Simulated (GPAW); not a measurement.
The O K edge of atom 1 in Li2O (Fm-3m), with 8 Li at 2.00 Å (cubic, site symmetry m-3m), was computed in 2 ways: full core hole (charged cell) and no core hole. Program and functional: GPAW, PBE, Gaussian full width 0.9 eV up to 4 eV, rising linearly to 3.5 eV at 25 eV; cells of 3 and 24 atoms (the run without a hole in the smaller).

Each run is counted from its own lowest empty level or Fermi level and scaled to a mean of 1 over its first 20 eV.

```csv
E (eV),run 1,run 2
-2.0,0.00,0.00
-1.0,0.00,0.00
0.0,0.03,0.03
1.0,0.56,0.50
2.0,2.18,1.52
3.0,1.91,1.56
4.0,0.37,0.25
5.0,0.23,0.19
6.0,1.39,0.73
7.0,3.04,1.43
8.0,3.32,3.28
9.0,1.26,3.67
10.0,0.42,1.41
11.0,0.15,0.35
12.0,0.20,0.38
13.0,0.35,0.53
14.0,0.43,0.52
15.0,0.41,0.39
16.0,0.47,0.41
17.0,0.76,0.66
18.0,0.98,0.85
19.0,0.94,0.81
20.0,1.00,0.90
21.0,1.23,1.21
22.0,1.20,1.33
23.0,0.85,1.05
24.0,0.54,0.69
25.0,0.41,0.49
26.0,0.39,0.43
27.0,0.42,0.44
28.0,0.48,0.48
29.0,0.54,0.52
30.0,0.59,0.54
```

Question: Which run is which?

Run 1: full core hole (charged cell) (area from −2 to 6 eV 5.9, main maxima 2.3 eV (2.49), 7.6 eV (3.82) and 21.4 eV (1.27)). Run 2: no core hole (area from −2 to 6 eV 4.4, main maxima 2.5 eV (1.83), 8.6 eV (3.96), 13.4 eV (0.55) and 21.8 eV (1.34)). With each curve scaled to its own mean, the area from −2 to 6 eV with the hole is 5.9 against 4.4, and the centre of weight from −1 to 20 eV moves by -0.6 eV: the hole pulls the absorber's empty states down.

What the underlying runs cost (GPAW, PBE, Li2O, cutoff 500 eV), all on 4 MPI ranks of Arm Neoverse V2, shared host:

| run | atoms | k-mesh | spectrum's k-mesh | empty bands | core hole | wall time |
| --- | --- | --- | --- | --- | --- | --- |
| SCF | 3 | 9×9×9 | – | – | – | 3.2 s |
| core-level spectrum | 3 | 9×9×9 | 8×8×8 | 18 | – | 8.1 s |
| core-level spectrum | 24 | 4×4×4 | 4×4×4 | 119 | FCH | 61 s |

[Banner, clock and machine lines of the logs are left out without a mark of their own.]

[Logs are printed without paths, hosts, clocks, repeated set-up lines and the standing remarks that a program may print on its own settings, such as how far it seeks lower states.]

[Hosts, paths, dates, database ids (printed as entryN), source tags and the programs' standing remarks are cut or masked in the printed files.]

[Lists of maxima count a maximum above −3 eV only where it reaches 4 % of the highest in the window and stands out from its surroundings by 2 % of it (1.5 % where it reaches 55 %); shoulders and weaker maxima are passed over, and of the rest the first, up to two pre-edge ones and the few strongest are named.]
